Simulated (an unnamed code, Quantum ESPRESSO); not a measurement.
# LiCl (P6_3mc): zone-centre phonons, part 2 of 3

Which modes does LiCl (P6_3mc) have at the zone centre?

Quantum ESPRESSO 7.5; DFT LDA, scalar-relativistic, plane waves, GBRV ultrasoft pseudopotentials.

So far. Step 2 (A first look): A gap of 5.5 eV opens on this mesh, so the crystal is taken as an insulator; the start stands at -2.7 GPa. Step 4 (Ground state): The cell stands at 0.001 GPa, close enough for phonons. The relaxed cell has a = 3.800, c = 6.037 Å (conventional setting).

## 5. Linear response at Γ

At q = 0 one unit cell holds all displacements; symmetry groups them into irreducible representations that are solved one by one. The response to a field gives ε∞ and the Born charges, which polar modes need.

ph.in reads:

```
phonons
&INPUTPH
  prefix = 'x'
  outdir = './tmp'
  fildyn = 'g.dyn'
  tr2_ph = 1.0d-18
  epsil  = .true.
/
0.000000000 0.000000000 0.000000000
```

The run is started by

```
$ OMP_NUM_THREADS=1 mpirun -n 4 ph.x -nk 4 -in ph.in > ph.out
```

Output:

```text
[banners, grids, parts of the stress and lines that vanish by symmetry left out]
[banner, memory and clock lines left out]
Program PHONON v.7.5

     ./tmp/x.save/

     IMPORTANT: XC functional enforced from input :
     Exchange-correlation= PZ
                           (   1   1   0   0   0   0   0)
     Any further DFT definition will be discarded
     Please, verify this is what you really want

     G-vector sticks info

     negative rho (up, down):  2.799E-02 0.000E+00
     Reading collected, re-writing distributed wavefunctions in ./tmp/

     Number and degeneracy of irreps per q-point
       N         xq(1)         xq(2)         xq(3)   N irreps
       1   0.000000000   0.000000000   0.000000000       8
        1   1   1   1   2   2   2   2

     Calculation of q =    0.0000000   0.0000000   0.0000000

     phonons

     bravais-lattice index     =            0
     lattice parameter (alat)  =       7.1813  a.u.
     unit-cell volume          =     509.5091 (a.u.)^3
     number of atoms/cell      =            4
     number of atomic types    =            2
     kinetic-energy cut-off    =      45.0000  Ry
     charge density cut-off    =     270.0000  Ry
     convergence threshold     =      1.0E-18
     beta                      =       0.7000
     number of iterations used =            4
     Exchange-correlation= PZ
                           (   1   1   0   0   0   0   0)

     celldm(1)=    7.18131  celldm(2)=    0.00000  celldm(3)=    0.00000
     celldm(4)=    0.00000  celldm(5)=    0.00000  celldm(6)=    0.00000

     crystal axes: (cart. coord. in units of alat)
               a(1) = (  1.0000  0.0000  0.0000 )
               a(2) = ( -0.5000  0.8660  0.0000 )
               a(3) = (  0.0000  0.0000  1.5886 )

     reciprocal axes: (cart. coord. in units 2 pi/alat)
               b(1) = (  1.0000  0.5774 -0.0000 )
               b(2) = (  0.0000  1.1547  0.0000 )
               b(3) = (  0.0000 -0.0000  0.6295 )

     Atoms inside the unit cell:

     Cartesian axes

     site n.  atom      mass           positions (alat units)
        1  Li      6.9400   tau(    1) = (    0.50000    0.28868    1.39634  )
        2  Li      6.9400   tau(    2) = (   -0.00000    0.57735    0.60205  )
        3  Cl     35.4500   tau(    3) = (    0.50000    0.28868    0.78797  )
        4  Cl     35.4500   tau(    4) = (   -0.00000    0.57735    1.58226  )

     Computing dynamical matrix for
                    q = (   0.0000000   0.0000000   0.0000000 )

     13 Sym.Ops. (with q -> -q+G )

     G cutoff =  352.7050  (  38141 G-vectors)     FFT grid: ( 40, 40, 60)
     G cutoff =  235.1367  (  20845 G-vectors)  smooth grid: ( 32, 32, 50)
     number of k points=    21
                       cart. coord. in units 2pi/alat
        k(    1) = (   0.0000000   0.0000000   0.0000000), wk =   0.0138889
        k(    2) = (   0.0000000   0.0000000   0.1573729), wk =   0.0277778
        k(    3) = (   0.0000000   0.0000000  -0.3147459), wk =   0.0138889
        [... further k-points left out ...]

     PseudoPot. # 1 for Li read from file:
     ./pseudo/Li.upf
     Pseudo is Ultrasoft, Zval =  3.0
     Using radial grid of  751 points,  5 beta functions with:
                l(1) =   0
                l(2) =   0
                l(3) =   0
                l(4) =   1
                l(5) =   1
     Q(r) pseudized with 10 coefficients,  rinner =    1.150   1.150   1.150

     PseudoPot. # 2 for Cl read from file:
     ./pseudo/Cl.upf
     Pseudo is Ultrasoft + core correction, Zval =  7.0
     Using radial grid of  909 points,  6 beta functions with:
                l(1) =   0
                l(2) =   0
                l(3) =   1
                l(4) =   1
                l(5) =   2
                l(6) =   2
     Q(r) pseudized with  8 coefficients,  rinner =    1.300   1.300   1.300
                                                       1.300   1.300

     Mode symmetry, C_6v (6mm)  point group:

     Electric field:
     Dielectric constant
     Born effective charges as d Force / d E

     Atomic displacements:
     There are    8 irreducible representations

     Representation     1      1 modes -  To be done

     Representation     2      1 modes -  To be done

     Representation     3      1 modes -  To be done

     Representation     4      1 modes -  To be done

     Representation     5      2 modes -  To be done

     Representation     6      2 modes -  To be done

     Representation     7      2 modes -  To be done

     Representation     8      2 modes -  To be done

     Alpha used in Ewald sum =   2.6000

     negative rho (up, down):  2.799E-02 0.000E+00

     Electric Fields Calculation

      thresh= 1.000E-02 alpha_mix =  0.700 |ddv_scf|^2 =  1.341E-07

      thresh= 3.662E-05 alpha_mix =  0.700 |ddv_scf|^2 =  1.471E-08

      thresh= 1.213E-05 alpha_mix =  0.700 |ddv_scf|^2 =  7.369E-11

      thresh= 8.584E-07 alpha_mix =  0.700 |ddv_scf|^2 =  7.484E-13

      thresh= 8.651E-08 alpha_mix =  0.700 |ddv_scf|^2 =  4.893E-14

      thresh= 2.212E-08 alpha_mix =  0.700 |ddv_scf|^2 =  1.557E-16

      thresh= 1.248E-09 alpha_mix =  0.700 |ddv_scf|^2 =  2.465E-18

      thresh= 1.570E-10 alpha_mix =  0.700 |ddv_scf|^2 =  3.230E-19

     End of electric fields calculation

          Dielectric constant in cartesian axis

          (       2.622353456      -0.000000001       0.000000000 )
          (      -0.000000001       2.622353455      -0.000000000 )
          (       0.000000000       0.000000000       2.661822797 )

          Effective charges (d Force / dE) in cartesian axis without acoustic sum rule applied (asr)

           atom    1  Li    Mean Z*:        0.98843
      Ex  (        0.98077        0.00000        0.00000 )
      Ey  (        0.00000        0.98077        0.00000 )
      Ez  (       -0.00000       -0.00000        1.00376 )
           atom    2  Li    Mean Z*:        0.98843
      Ex  (        0.98077        0.00000        0.00000 )
      Ey  (        0.00000        0.98077       -0.00000 )
      Ez  (        0.00000        0.00000        1.00376 )
           atom    3  Cl    Mean Z*:       -0.99572
      Ex  (       -0.98820        0.00000        0.00000 )
      Ey  (        0.00000       -0.98820       -0.00000 )
      Ez  (        0.00000        0.00000       -1.01077 )
           atom    4  Cl    Mean Z*:       -0.99572
      Ex  (       -0.98820        0.00000       -0.00000 )
      Ey  (        0.00000       -0.98820       -0.00000 )
      Ez  (        0.00000        0.00000       -1.01077 )

          Effective charges Sum: Mean:       -0.01458
             -0.01485        0.00000       -0.00000
              0.00000       -0.01485        0.00000
             -0.00000       -0.00000       -0.01402

          Effective charges (d Force / dE) in cartesian axis with asr applied:
           atom    1  Li    Mean Z*:        0.99208
      E*x (        0.98448       -0.00000        0.00000 )
      E*y (       -0.00000        0.98448        0.00000 )
      E*z (       -0.00000       -0.00000        1.00726 )
           atom    2  Li    Mean Z*:        0.99208
      E*x (        0.98448       -0.00000        0.00000 )
      E*y (       -0.00000        0.98448        0.00000 )
      E*z (        0.00000        0.00000        1.00726 )
           atom    3  Cl    Mean Z*:       -0.99208
      E*x (       -0.98448        0.00000        0.00000 )
      E*y (        0.00000       -0.98448       -0.00000 )
      E*z (        0.00000        0.00000       -1.00726 )
           atom    4  Cl    Mean Z*:       -0.99208
      E*x (       -0.98448        0.00000       -0.00000 )
      E*y (        0.00000       -0.98448        0.00000 )
      E*z (        0.00000       -0.00000       -1.00726 )

     Representation #   1 mode #   1

     Self-consistent Calculation

      thresh= 1.000E-02 alpha_mix =  0.700 |ddv_scf|^2 =  8.763E-07

      thresh= 9.361E-05 alpha_mix =  0.700 |ddv_scf|^2 =  8.112E-08

      thresh= 2.848E-05 alpha_mix =  0.700 |ddv_scf|^2 =  1.020E-09

      thresh= 3.194E-06 alpha_mix =  0.700 |ddv_scf|^2 =  2.516E-12

      thresh= 1.586E-07 alpha_mix =  0.700 |ddv_scf|^2 =  2.396E-14

      thresh= 1.548E-08 alpha_mix =  0.700 |ddv_scf|^2 =  1.819E-15

[...]
End of self-consistent calculation

     Convergence has been achieved

     Representation #   2 mode #   2

     Self-consistent Calculation

[...]
End of self-consistent calculation

     Convergence has been achieved

     Representation #   3 mode #   3

     Self-consistent Calculation

[...]
End of self-consistent calculation

     Convergence has been achieved

     Representation #   4 mode #   4

     Self-consistent Calculation

[...]
End of self-consistent calculation

     Convergence has been achieved

     Representation #   5 modes #   5   6

     Self-consistent Calculation

[...]
End of self-consistent calculation

     Convergence has been achieved

     Representation #   6 modes #   7   8

     Self-consistent Calculation

[...]
End of self-consistent calculation

     Convergence has been achieved

     Representation #   7 modes #   9  10

     Self-consistent Calculation

[...]
End of self-consistent calculation

     Convergence has been achieved

     Representation #   8 modes #  11  12

     Self-consistent Calculation

      thresh= 1.000E-02 alpha_mix =  0.700 |ddv_scf|^2 =  2.951E-07

      thresh= 5.432E-05 alpha_mix =  0.700 |ddv_scf|^2 =  3.302E-08

      thresh= 1.817E-05 alpha_mix =  0.700 |ddv_scf|^2 =  2.858E-10

      thresh= 1.691E-06 alpha_mix =  0.700 |ddv_scf|^2 =  1.484E-12

      thresh= 1.218E-07 alpha_mix =  0.700 |ddv_scf|^2 =  7.910E-15

      thresh= 8.894E-09 alpha_mix =  0.700 |ddv_scf|^2 =  4.561E-17

      thresh= 6.753E-10 alpha_mix =  0.700 |ddv_scf|^2 =  3.000E-19

     End of self-consistent calculation

     Convergence has been achieved

     Number of q in the star =    1
     List of q in the star:
          1   0.000000000   0.000000000   0.000000000

          Dielectric constant in cartesian axis

          (       2.622353456      -0.000000001       0.000000000 )
          (      -0.000000001       2.622353455      -0.000000000 )
          (       0.000000000       0.000000000       2.661822797 )

          Effective charges (d Force / dE) in cartesian axis without acoustic sum rule applied (asr)

           atom    1  Li    Mean Z*:        0.98843
      Ex  (        0.98077        0.00000        0.00000 )
      Ey  (        0.00000        0.98077        0.00000 )
      Ez  (       -0.00000       -0.00000        1.00376 )
           atom    2  Li    Mean Z*:        0.98843
      Ex  (        0.98077        0.00000        0.00000 )
      Ey  (        0.00000        0.98077       -0.00000 )
      Ez  (        0.00000        0.00000        1.00376 )
           atom    3  Cl    Mean Z*:       -0.99572
      Ex  (       -0.98820        0.00000        0.00000 )
      Ey  (        0.00000       -0.98820       -0.00000 )
      Ez  (        0.00000        0.00000       -1.01077 )
           atom    4  Cl    Mean Z*:       -0.99572
      Ex  (       -0.98820        0.00000       -0.00000 )
      Ey  (        0.00000       -0.98820       -0.00000 )
      Ez  (        0.00000        0.00000       -1.01077 )

          Effective charges Sum: Mean:       -0.01458
             -0.01485        0.00000       -0.00000
              0.00000       -0.01485        0.00000
             -0.00000       -0.00000       -0.01402

          Effective charges (d Force / dE) in cartesian axis with asr applied:
           atom    1  Li    Mean Z*:        0.99208
      E*x (        0.98448       -0.00000        0.00000 )
      E*y (       -0.00000        0.98448        0.00000 )
      E*z (       -0.00000       -0.00000        1.00726 )
           atom    2  Li    Mean Z*:        0.99208
      E*x (        0.98448       -0.00000        0.00000 )
      E*y (       -0.00000        0.98448        0.00000 )
      E*z (        0.00000        0.00000        1.00726 )
           atom    3  Cl    Mean Z*:       -0.99208
      E*x (       -0.98448        0.00000        0.00000 )
      E*y (        0.00000       -0.98448       -0.00000 )
      E*z (        0.00000        0.00000       -1.00726 )
           atom    4  Cl    Mean Z*:       -0.99208
      E*x (       -0.98448        0.00000       -0.00000 )
      E*y (        0.00000       -0.98448        0.00000 )
      E*z (        0.00000       -0.00000       -1.00726 )

     Diagonalizing the dynamical matrix

     q = (    0.000000000   0.000000000   0.000000000 )

 **************************************************************************
     freq (    1) =      -0.423207 [THz] =     -14.116656 [cm-1]
     freq (    2) =      -0.418318 [THz] =     -13.953583 [cm-1]
     freq (    3) =      -0.418318 [THz] =     -13.953583 [cm-1]
     freq (    4) =       2.064139 [THz] =      68.852272 [cm-1]
     freq (    5) =       2.064139 [THz] =      68.852272 [cm-1]
     freq (    6) =       5.727303 [THz] =     191.042259 [cm-1]
     freq (    7) =      10.173728 [THz] =     339.359024 [cm-1]
     freq (    8) =      10.784058 [THz] =     359.717453 [cm-1]
     freq (    9) =      10.784058 [THz] =     359.717453 [cm-1]
     freq (   10) =      10.884500 [THz] =     363.067838 [cm-1]
     freq (   11) =      10.884500 [THz] =     363.067839 [cm-1]
     freq (   12) =      11.726615 [THz] =     391.157777 [cm-1]
 **************************************************************************

     Mode symmetry, C_6v (6mm)  point group:

     freq (   1-   1) =        -14.1  [cm-1]   --> A_1             I+R
     freq (   2-   3) =        -14.0  [cm-1]   --> E_1             I+R
     freq (   4-   5) =         68.9  [cm-1]   --> E_2             R
     freq (   6-   6) =        191.0  [cm-1]   --> B_1
     freq (   7-   7) =        339.4  [cm-1]   --> A_1             I+R
     freq (   8-   9) =        359.7  [cm-1]   --> E_2             R
     freq (  10-  11) =        363.1  [cm-1]   --> E_1             I+R
     freq (  12-  12) =        391.2  [cm-1]   --> B_1
```

Read from the output:

```
miss of the charge sum rule                                       : 0.01486 e
largest acoustic frequency at the zone centre before the sum rule : -14.12 cm⁻¹
highest optical zone-centre mode (no LO-TO term)                  : 391.2 cm⁻¹
lowest optical zone-centre mode                                   : 68.85 cm⁻¹
mean high-frequency dielectric constant                           : 2.636
largest Born charge in size (third of the trace)                  : 0.9957 e
```

Optical modes; normalised displacements of the dynamical-matrix file. The modes at Γ (shares of kinetic energy by element, %):

| mode | frequency (cm⁻¹) | symmetry | Li % | Cl % |
| --- | --- | --- | --- | --- |
| 1 | 68.9 | E2 | 16 | 84 |
| 2 | 68.9 | E2 | 16 | 84 |
| 3 | 191.0 | B1 | 2 | 98 |
| 4 | 339.4 | A1 | 83 | 17 |
| 5 | 359.7 | E2 | 84 | 16 |
| 6 | 359.7 | E2 | 84 | 16 |
| 7 | 363.1 | E1 | 83 | 17 |
| 8 | 363.1 | E1 | 83 | 17 |
| 9 | 391.2 | B1 | 98 | 2 |

Displacements in mode 1 (68.9 cm⁻¹), the largest set to 1:
```
Li1  0.55  0.98  0.00
Li2 -0.55 -0.98  0.00
Cl3 -0.57 -1.00  0.00
Cl4  0.57  1.00  0.00
```

Displacements in mode 5 (359.7 cm⁻¹), the largest set to 1:
```
Li1  0.57  1.00  0.00
Li2 -0.57 -1.00  0.00
Cl3  0.11  0.19  0.00
Cl4 -0.11 -0.19  0.00
```

Born charge (rows field, columns displacement), before the sum rule (e), principal values of the symmetric part by kind of site:

| atom | atoms with these values | low | middle | high | mean |
| --- | --- | --- | --- | --- | --- |
| Li1 | 2 | 0.98 | 0.98 | 1.00 | 0.99 |
| Cl3 | 2 | -1.01 | -0.99 | -0.99 | -1.00 |

In full for Cl3:

```
-0.99  0.00  0.00
 0.00 -0.99  0.00
 0.00  0.00 -1.01
```

High-frequency dielectric tensor:

```
2.62 0.00 0.00
0.00 2.62 0.00
0.00 0.00 2.66
```

The acoustic modes at Γ come out as far as 14.1 cm⁻¹ from zero, where they should vanish, a sizeable error of basis and grid; the Born charges miss their sum rule by 0.015 e, which is good.

## 6. Modes with the sum rule

A rigid shift of the crystal must cost nothing, but grids and finite bases break this; the acoustic sum rule is imposed before the matrix is diagonalised again. With Born charges the intensities follow, and the static dielectric tensor.

dynmat.in reads:

```
&INPUT
  fildyn = 'g.dyn'
  asr    = 'simple'
  lperm  = .true.
/
```

The run is started by

```
$ dynmat.x -in dynmat.in > dynmat.out
```

Output:

```text
[banner, memory and clock lines left out]
Program DYNMAT v.7.5

     Reading Dynamical Matrix from file g.dyn
     ...Force constants read
     ...epsilon and Z* read
     A direction for q was not specified:TO-LO splitting will be absent

     Polarizability (A^3 units)
     multiply by 0.647178 for Clausius-Mossotti correction
         9.747449   -0.000000    0.000000
        -0.000000    9.747449    0.000000
         0.000000   -0.000000    9.984589

     IR activities are in (D/A)^2/amu units

# mode   [cm-1]    [THz]      IR
    1     -0.00   -0.0000    0.0000
    2     -0.00   -0.0000    0.0000
    3      0.00    0.0000    0.0000
    4     70.20    2.1045    0.0000
    5     70.20    2.1045    0.0000
    6    191.21    5.7322    0.0000
    7    340.56   10.2096    8.0663
    8    360.88   10.8188    0.0000
    9    360.88   10.8188    0.0000
   10    364.21   10.9186    7.7055
   11    364.21   10.9186    7.7055
   12    392.37   11.7630    0.0000

Electronic dielectric permittivity tensor (relative, adimensional)
         2.622353   -0.000000    0.000000
        -0.000000    2.622353    0.000000
         0.000000   -0.000000    2.661823

 ... with zone-center polar mode contributions
         4.263346   -0.000000   -0.000000
        -0.000000    4.263346    0.000000
        -0.000000    0.000000    4.626498

3 [cm-1]
[end of the log left out, with the tail of the file of modes that dynmat.x writes under the same name]
```

Numbers from this step:

| Property | Result |
| --- | --- |
| highest optical zone-centre mode (no LO-TO term) | 392.4 cm⁻¹ |
| lowest optical zone-centre mode | 70.2 cm⁻¹ |
| mean static dielectric constant | 4.384 |

Zone-centre frequencies as printed; negative means imaginary. Modes:

| mode | frequency (cm⁻¹) |
| --- | --- |
| 1 | 0 |
| 2 | 0 |
| 3 | 0 |
| 4 | 70.2 |
| 5 | 70.2 |
| 6 | 191.2 |
| 7 | 340.6 |
| 8 | 360.9 |
| 9 | 360.9 |
| 10 | 364.2 |
| 11 | 364.2 |
| 12 | 392.4 |

Degenerate modes summed, no LO-TO term. Lines of the infrared spectrum (strongest = 100):

| position (cm⁻¹) | lines merged | label | IR intensity, relative |
| --- | --- | --- | --- |
| 70 | 2 | E2 | 0.0 |
| 191 | 1 | B1 | 0.0 |
| 341 | 1 | A1 | 52 |
| 361 | 2 | E2 | 0.0 |
| 364 | 2 | E1 | 100 |
| 392 | 1 | B1 | 0.0 |

Static dielectric tensor (ions relaxed, fixed cell):

```
4.26 0.00 0.00
0.00 4.26 0.00
0.00 0.00 4.63
```

The rule also moves an optical mode by 1.4 cm⁻¹.

## 7. Sum rules set otherwise (asr no)

Without the rule the raw error of the acoustic modes shows.

dynmat.in reads:

```
&INPUT
  fildyn = 'g.dyn'
  asr    = 'no'
  lperm  = .true.
/
```

The run is started by

```
$ dynmat.x -in dynmat.in > dynmat.out
```

Output:

```text
[banner, memory and clock lines left out]
Program DYNMAT v.7.5

     Reading Dynamical Matrix from file g.dyn
     ...Force constants read
     ...epsilon and Z* read
     A direction for q was not specified:TO-LO splitting will be absent

     Polarizability (A^3 units)
     multiply by 0.647178 for Clausius-Mossotti correction
         9.747449   -0.000000    0.000000
        -0.000000    9.747449    0.000000
         0.000000   -0.000000    9.984589

     IR activities are in (D/A)^2/amu units

# mode   [cm-1]    [THz]      IR
    1    -14.12   -0.4232    0.0000
    2    -13.95   -0.4183    0.0000
    3    -13.95   -0.4183    0.0000
    4     68.85    2.0641    0.0000
    5     68.85    2.0641    0.0000
    6    191.04    5.7273    0.0000
    7    339.36   10.1737    8.0286
    8    359.72   10.7841    0.0000
    9    359.72   10.7841    0.0000
   10    363.07   10.8845    7.6665
   11    363.07   10.8845    7.6665
   12    391.16   11.7266    0.0000

Electronic dielectric permittivity tensor (relative, adimensional)
         2.622353   -0.000000    0.000000
        -0.000000    2.622353    0.000000
         0.000000   -0.000000    2.661823

 ... with zone-center polar mode contributions
         4.265292   -0.000000   -0.000000
        -0.000000    4.265292    0.000000
        -0.000000    0.000000    4.631161

2 [cm-1]
[end of the log left out, with the tail of the file of modes that dynmat.x writes under the same name]
```

Read from the output:

* highest optical zone-centre mode (no LO-TO term): 391.2 cm⁻¹
* lowest optical zone-centre mode: 68.85 cm⁻¹
* mean static dielectric constant: 4.387

Zone-centre frequencies as printed; negative means imaginary. Modes:

| mode | frequency (cm⁻¹) |
| --- | --- |
| 1 | -14.12 |
| 2 | -13.95 |
| 3 | -13.95 |
| 4 | 68.85 |
| 5 | 68.85 |
| 6 | 191 |
| 7 | 339.4 |
| 8 | 359.7 |
| 9 | 359.7 |
| 10 | 363.1 |
| 11 | 363.1 |
| 12 | 391.2 |

Against the first rule no mode moves by more than 14.2 cm⁻¹.

(Continued in part 3 of 3.)

[Host names and launcher messages were left out of these logs when they were recorded.]

[Logs are printed without paths, hosts, clocks, repeated set-up lines and the standing remarks that a program may print on its own settings, such as how far it seeks lower states.]

[Hosts, paths, dates, database ids (printed as entryN), source tags and the programs' standing remarks are cut or masked in the printed files.]
